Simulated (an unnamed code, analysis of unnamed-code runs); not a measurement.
# V_O (F centre) (0) in a 96-atom cell of Li2O (Fm-3m)

How does the lattice of Li2O (Fm-3m) respond to V_O (F centre) at charge 0, and which states lie at the filling edge? The model is a cell of 96 host atoms with 1 O taken out.

Calculated with the unnamed code; plane-wave PAW DFT, PBEsol; relaxation and single points of a defect supercell.

### Step 1. Set-up

The cell holds 95 atoms: 64 Li and 31 O. Its edges and angles: a = 9.160 Å, b = 9.160 Å, c = 9.160 Å, α = 90.0°, β = 90.0°, γ = 90.0°. It derives from Li2O (space group Fm-3m). Nearest the centre at fractional (0.500, 0.500, 0.500): Li4 at 1.98 Å, Li20 at 1.98 Å, Li31 at 1.98 Å, Li54 at 1.98 Å, Li39 at 1.98 Å, Li62 at 1.98 Å, Li73 at 1.98 Å, Li89 at 1.98 Å.

The host's dielectric constants go in as inputs: 2.93 for the electrons alone, 6.74 with the ions, computed on the host (DFPT, PBEsol, on the LDA cell), and a cell off the functional's own equilibrium shifts the ionic part.

The cell's shortest repeat is 9.2 Å.

### Step 2. Relaxation, PBEsol

Random displacements of about 0.05 Å break the site symmetry at the start, so that the relaxation can reach a distorted minimum if there is one. Forces are taken at the zone centre alone.

Input file q0.relax_smeared/input.yaml:

```yaml
crystal:
  lattice:
    - [4.5798872, 0.0, 0.0]
    - [0.0, 4.5798872, 0.0]
    - [0.0, 0.0, 4.5798872]
  atoms:
    - { symbol: Li, position: [0.25, 0.25, 0.75] }
    - { symbol: Li, position: [0.25, 0.75, 0.25] }
    - { symbol: Li, position: [0.75, 0.25, 0.25] }
    - { symbol: Li, position: [0.75, 0.75, 0.75] }
    - { symbol: Li, position: [0.25, 0.25, 0.25] }
    - { symbol: Li, position: [0.25, 0.75, 0.75] }
    - { symbol: Li, position: [0.75, 0.25, 0.75] }
    - { symbol: Li, position: [0.75, 0.75, 0.25] }
    - { symbol: O, position: [0.0, 0.0, 0.0] }
    - { symbol: O, position: [0.0, 0.5, 0.5] }
    - { symbol: O, position: [0.5, 0.0, 0.5] }
    - { symbol: O, position: [0.5, 0.5, 0.0] }
  supercell: [2, 2, 2]
  defects: [{ vacancy: 92 }]
basis:
  ecutwfc: 420
  xc_grid: 2
hamiltonian:
  xc: pbesol
kpoints:
  mp_grid: { grid: [1, 1, 1] }
scf:
  occupations: { method: fermi_dirac, width: 0.01 }
  max_iter: 100
output:
  forces: true
  charged_corrections: { epsilon: 2.93, static_epsilon: 6.74 }
relax:
  f_tol: 0.01
  max_steps: 80
  random_displacement: { amplitude: 0.05, seed: 8 }
checkpoint:
  write: "../q0.relax_smeared.run"
  compress: false
  write_wavefunctions: true
  write_every: 100000
```

The run is started by

```console
dft run input.yaml --threads 4 --pin off --max-ram 7536MiB --backend cpu --events-out ev --progress --plain --runs-dir out
```

Numbers of over 12 decimals in the logs are rounded to 6 here.

What it wrote:

```text
[... repeated set-up lines and file paths are left out, and long positions are rounded to six places ...]
Engine: dft, aarch64-unknown-linux-gnu
Pseudopotentials: kind: paw
Pseudopotential: Li, paw, valence charge 3, recommended cutoff 420 eV (normal), Li.paw
Pseudopotential: O, paw, valence charge 6, recommended cutoff 420 eV (normal), O.paw
Functional definition: PBEsol
  exchange = pbesol_x
  correlation = pbesol_c
Crystal: 95 atoms, lattice volume = 768.519 Å³
Basis set: ecut = 420 eV, 15155 PW (Γ), exchange–correlation on 128×128×128 points (8 copies of the dense FFT grid, shifted against one another)
Bands: 284, of which v1, the nominal top of the filled ones, is band 189 counted from 1 (188 counted from 0)
Symmetry: 1 space group operations
k-points: 1
Non-local potential: Li, projectors of the file, l = 0: 3, l = 1: 2, l = 2: 1
Non-local potential: O, projectors of the file, l = 0: 2, l = 1: 2, l = 2: 1
PAW form: soft (Blöchl's): semilocal exchange-correlation on the pseudo side does not see the compensation charge
PAW frozen core: O, regenerated for the run's functional, and the local potential with it (the file was generated under x = pbe(κ = 0.804, μ = 0.219515), c = pbe(β = 0.066725))
PAW one-centre angular grid: Li, 110 points (default); XC on 64 Gauss nodes
PAW one-centre angular grid: O, 110 points (default); XC on 64 Gauss nodes
Initial density: superposition of atomic densities (neutral atoms: chi_scale 0, normalization atom), corrected by the library's trained network
Initial wavefunctions: pseudopotential atomic-orbital guess
Functional: x = pbesol(κ = 0.804, μ = 0.123457), c = pbesol(β = 0.046)
SCF iter   1: F=—  HF=-30470.558358 eV  |F-HF|=—  |Δ(HF+E_count)|=         —  Δρ=1.36e-2  dr2=1.28e0  ethr=1.77e-3  ⟨swp⟩=5.0  Hψ=1141  notcnv=0  defer=54
preconditioner: auto → Resta (q_TF=auto, 2.424 Å⁻¹)  ε∞=3.0  [insulator: Δε(μ)=2.821 eV  Ē_g=15.015 eV  σ=0.010 eV  W_gap=1.00  n_scr=178 (ndim 8)  ℏωp=21.2 eV  f_vac=0.000  D(μ)=0.00/eV (n_scr^D=0)  ε∞_Penn≈3.0]
SCF iter   2: F=—  HF=-30470.225107 eV  |F-HF|=—  |Δ(HF+E_count)|=   3.33e-1  Δρ=4.09e-3  dr2=1.61e-1  ethr=3.39e-4  ⟨swp⟩=2.0  Hψ=344  notcnv=0  defer=88
SCF iter   3: F=—  HF=-30470.184698 eV  |F-HF|=—  |Δ(HF+E_count)|=   4.04e-2  Δρ=9.19e-4  dr2=8.35e-3  ethr=4.26e-5  ⟨swp⟩=2.0  Hψ=297  notcnv=0  defer=88
SCF iter   4: F=—  HF=-30470.182871 eV  |F-HF|=—  |Δ(HF+E_count)|=   1.83e-3  Δρ=2.00e-4  dr2=4.39e-4  ethr=2.21e-6  ⟨swp⟩=2.0  Hψ=335  notcnv=0  defer=88
SCF iter   5: F=—  HF=-30470.183490 eV  |F-HF|=—  |Δ(HF+E_count)|=   6.20e-4  Δρ=7.36e-5  dr2=4.43e-5  ethr=1.16e-7  ⟨swp⟩=2.0  Hψ=321  notcnv=0  defer=88
SCF iter   6: F=—  HF=-30470.183482 eV  |F-HF|=—  |Δ(HF+E_count)|=   8.16e-6  Δρ=1.99e-5  dr2=3.57e-6  ethr=1.17e-8  ⟨swp⟩=2.0  Hψ=319  notcnv=0  defer=88
SCF iter   7: F=-30470.183481 eV  HF=-30470.183481 eV  |F-HF|=7.60e-8  |Δ(HF+E_count)|=   7.22e-7  Δρ=5.13e-6  dr2=1.40e-7  ethr=6.61e-10  ⟨swp⟩=3.0  Hψ=666  notcnv=0
SCF 1 converged in 7 iterations: F = -30470.183481 eV  dr2 = 1.40e-7
  greatest PAW one-centre occupation: 1.000 electrons in one spin orbital (limit 2), on the Li atom at site 37 (counted from 0), in its partial waves of l = 0
relax step   1: F+E_penalty+E_count = -30470.18348139 eV  Δ(F+E_penalty+E_count) = +0.000e0 eV  max|allowed force component| = 6.212e-1 eV/Å  Δτ_max = 0.0000 Å  (7 SCF iters, dr2 threshold 2.50e-6 eV, accepted)
[... the SCF cycles and remarks between the steps are left out from here to the last step ...]
relax step   2: F+E_penalty+E_count = -30470.80993331 eV  Δ(F+E_penalty+E_count) = -6.265e-1 eV  max|allowed force component| = 3.835e-1 eV/Å  Δτ_max = 0.0736 Å  (6 SCF iters, dr2 threshold 2.41e-5 eV, accepted)
relax step   3: F+E_penalty+E_count = -30471.17096059 eV  Δ(F+E_penalty+E_count) = -3.610e-1 eV  max|allowed force component| = 8.304e-3 eV/Å  Δτ_max = 0.0637 Å  (6 SCF iters, dr2 threshold 9.19e-6 eV, accepted)
iter 1 solved again at ethr=1.21e-10 eV; its pass at ethr=3.10e-3 eV (dr2=4.56e-7 eV) is discarded
SCF iter   1: F=—  HF=-30471.171957 eV  |F-HF|=—  |Δ(HF+E_count)|=         —  Δρ=8.63e-6  dr2=4.58e-7  ethr=1.21e-10  ⟨swp⟩=1.0  Hψ=787  notcnv=0  defer=88
SCF iter   2: F=—  HF=-30471.170961 eV  |F-HF|=—  |Δ(HF+E_count)|=   9.96e-4  Δρ=2.95e-6  dr2=9.09e-8  ethr=2.65e-11  ⟨swp⟩=2.0  Hψ=721  notcnv=0
iter 3 did not close the SCF: its close was put off for the readings that it lacked (scf_convergence_deferred on its scf_iter line)
SCF iter   3: F=-30471.170961 eV  HF=-30471.170961 eV  |F-HF|=5.50e-9  |Δ(HF+E_count)|=   2.01e-9  Δρ=1.11e-6  dr2=1.85e-8  ethr=2.41e-11  ⟨swp⟩=2.0  Hψ=268  notcnv=0  defer=88
iter 4 did not close the SCF: its close was put off for the readings that it lacked (scf_convergence_deferred on its scf_iter line)
SCF iter   4: F=-30471.170961 eV  HF=-30471.170961 eV  |F-HF|=6.88e-10  |Δ(HF+E_count)|=  5.02e-10  Δρ=3.42e-7  dr2=9.76e-10  ethr=4.90e-12  ⟨swp⟩=2.0  Hψ=289  notcnv=0  defer=88
iter 5 did not close the SCF: its close was put off for the readings that it lacked (scf_convergence_deferred on its scf_iter line)
SCF iter   5: F=-30471.170961 eV  HF=-30471.170961 eV  |F-HF|=3.64e-12  |Δ(HF+E_count)|=  2.51e-10  Δρ=5.81e-8  dr2=3.25e-11  ethr=1.00e-12  ⟨swp⟩=2.0  Hψ=290  notcnv=0  defer=88
SCF iter   6: F=-30471.170961 eV  HF=-30471.170961 eV  |F-HF|=2.91e-11  |Δ(HF+E_count)|=    0.00e0  Δρ=1.23e-8  dr2=1.55e-12  ethr=1.00e-12  ⟨swp⟩=1.0  Hψ=484  notcnv=0
SCF 4 converged in 6 iterations: F = -30471.170961 eV  dr2 = 1.55e-12
relax step   4: F+E_penalty+E_count = -30471.17096080 eV  Δ(F+E_penalty+E_count) = -2.135e-7 eV  max|allowed force component| = 8.328e-3 eV/Å  Δτ_max = 0.0000 Å  (6 SCF iters, accepted)
NSCF: frozen V_eff on 1 k-points
the band table was solved once a step of the walk had ended and its energy, with any forces and stress, was formed, with the checks that follow a solve (1310 applications of the Hamiltonian). They found nothing against the state; [...]
SCF converged after 6 iterations
Free energy (F): -30471.170961 eV
Harris-Foulkes:  -30471.170961 eV  (|F-HF|=2.91e-11)
Internal energy: -30471.170961 eV  (E = F + TS)
E sigma→0 (E₀):  -30471.170961 eV
Fermi energy:    6.629805 eV
--- Per-component energies (eV) ---
  E_band       = -5463.368341
  E_kinetic    = 6942.227105
  E_local      = -18054.741595  (includes V_loc(G=0)·N_el)
  E_nonlocal   = -610.190769
  E_hartree    = 5993.028975
  E_xc         = -3005.885036
  E_vxc        = -3870.916780  (∫ρ·V_xc dr)
  E_paw        = -5980.623364  (= ΣΔE_a)
  E_vpaw       = -1855.883877  (= ΣTr[D̂ρ^β])
  E_aug_tail   = 0.079668  (compensation charges beyond the density's cutoff)
  E_ewald      = -15756.159869
  E_core_change = 1.093925  (= ΣΔE_core)
  E_smearing   = -0.000000  (= −TS)
  E_closure    = -0.000000  (closes the sum)
  Σ components = -30471.170961   (vs F -30471.170961, Δ=0.00e0)
--- Forces (eV/Å), atoms counted from 1 ---
  atom   1  Li     0.00168974     0.00490935     0.00071002
  atom   2  Li    -0.00010771     0.00109958    -0.00210294
  [... 1 atom left out ...]
  atom   4  Li     0.00050155    -0.00174296     0.00219341
  [... 15 atoms left out ...]
  atom  20  Li    -0.00373939     0.00136782    -0.00002242
  [... 10 atoms left out ...]
  atom  31  Li     0.00385889     0.00303927     0.00138640
  [... 7 atoms left out ...]
  atom  39  Li     0.00195174    -0.00051795     0.00053041
  [... 7 atoms left out ...]
  atom  47  O      0.00128304    -0.00058114     0.00047477
  [... 6 atoms left out ...]
  atom  54  Li     0.00014498    -0.00832795    -0.00056277
  [... 3 atoms left out ...]
  atom  58  O      0.00355003     0.00123868     0.00353615
  [... 3 atoms left out ...]
  atom  62  Li    -0.00006856     0.00178019     0.00450150
  [... 10 atoms left out ...]
  atom  73  Li     0.00444200     0.00153091    -0.00274792
  [... 15 atoms left out ...]
  atom  89  Li    -0.00383558     0.00281983    -0.00164494
  [... 6 atoms left out ...]
  max |Σ_I F_I| component: 1.05e-6 eV/Å
--- Band table (eV) ---
  k-point 0: bands = ["-39.3539", "-39.2886", "-39.2878", "-39.2831", [... 276 left out ...] "16.3740", "16.4307", "16.4312", "16.4316"]
--- Relaxed structure (4 steps of the walk, 4 accepted, 0 SCFs on fresh bases) ---
  F+E_penalty+E_count = -30471.17096080 eV   max|allowed force component| = 8.328e-3 eV/Å
  atoms:
    - { symbol: Li, position: [0.124155, 0.124743, 0.374991] }
    - { symbol: Li, position: [0.124127, 0.375051, 0.124887] }
    [... 1 atom left out ...]
    - { symbol: Li, position: [0.368847, 0.369537, 0.369370] }
    [... 15 atoms left out ...]
    - { symbol: Li, position: [0.369028, 0.369608, 0.630653] }
    [... 10 atoms left out ...]
    - { symbol: Li, position: [0.368554, 0.630709, 0.369415] }
    [... 7 atoms left out ...]
    - { symbol: Li, position: [0.368927, 0.630881, 0.630662] }
    [... 7 atoms left out ...]
    - { symbol: O, position: [0.248114, 0.500078, 0.751459] }
    [... 6 atoms left out ...]
    - { symbol: Li, position: [0.630097, 0.369839, 0.369400] }
    [... 3 atoms left out ...]
    - { symbol: O, position: [0.499383, 0.248780, 0.248586] }
    [... 3 atoms left out ...]
    - { symbol: Li, position: [0.630239, 0.369378, 0.630558] }
    [... 10 atoms left out ...]
    - { symbol: Li, position: [0.629770, 0.630891, 0.369742] }
    [... 15 atoms left out ...]
    - { symbol: Li, position: [0.630289, 0.630630, 0.630941] }
    [... 6 atoms left out ...]
```

Run time: 22 s. Hardware: 4 threads of Arm Neoverse V1, shared host; peak memory 0.98 GiB.

Step by step:

| step | energy less that of the first step (eV) | largest force component (eV/Å) |
| --- | --- | --- |
| 1 | 0.0000 | 0.6212 |
| 2 | -0.6265 | 0.3835 |
| 3 | -0.9875 | 0.0083 |
| 4 | -0.9875 | 0.0083 |

The atoms that moved most (Å, from the sites as typed, ahead of the random displacement, the mean shift of all atoms taken out):

| atom | dx | dy | dz | length |
| --- | --- | --- | --- | --- |
| Li89 | 0.053 | 0.051 | 0.054 | 0.091 |
| Li31 | -0.054 | 0.051 | -0.052 | 0.091 |
| Li62 | 0.053 | -0.053 | 0.050 | 0.090 |
| Li39 | -0.051 | 0.053 | 0.051 | 0.089 |
| Li4 | -0.052 | -0.051 | -0.052 | 0.089 |
| Li54 | 0.051 | -0.048 | -0.052 | 0.088 |
| Li20 | -0.050 | -0.050 | 0.051 | 0.088 |
| Li73 | 0.048 | 0.053 | -0.049 | 0.087 |

The largest force component ends at 0.0083 eV/Å, within the tolerance of 0.01 eV/Å. The energy fell by 0.99 eV, counted from the randomly displaced start.

The atoms nearest to the centre after the run:

| atom | distance (Å) |
| --- | --- |
| Li54 | 2.067 |
| Li73 | 2.067 |
| Li62 | 2.070 |
| Li89 | 2.072 |
| Li20 | 2.073 |
| Li4 | 2.074 |
| Li39 | 2.076 |
| Li31 | 2.077 |

(Continued in part 2 of 2.)

[Logs are printed without paths, hosts, clocks, repeated set-up lines and the standing remarks that a program may print on its own settings, such as how far it seeks lower states.]

[Hosts, paths, dates, database ids (printed as entryN), source tags and the programs' standing remarks are cut or masked in the printed files.]

[A defect's name tells the site on which it was built; relaxed atoms can leave that site.]

[For some hosts the program warned that the k-mesh of the response run may be too coarse for force constants and the static dielectric constant; such warnings are not shown here.]
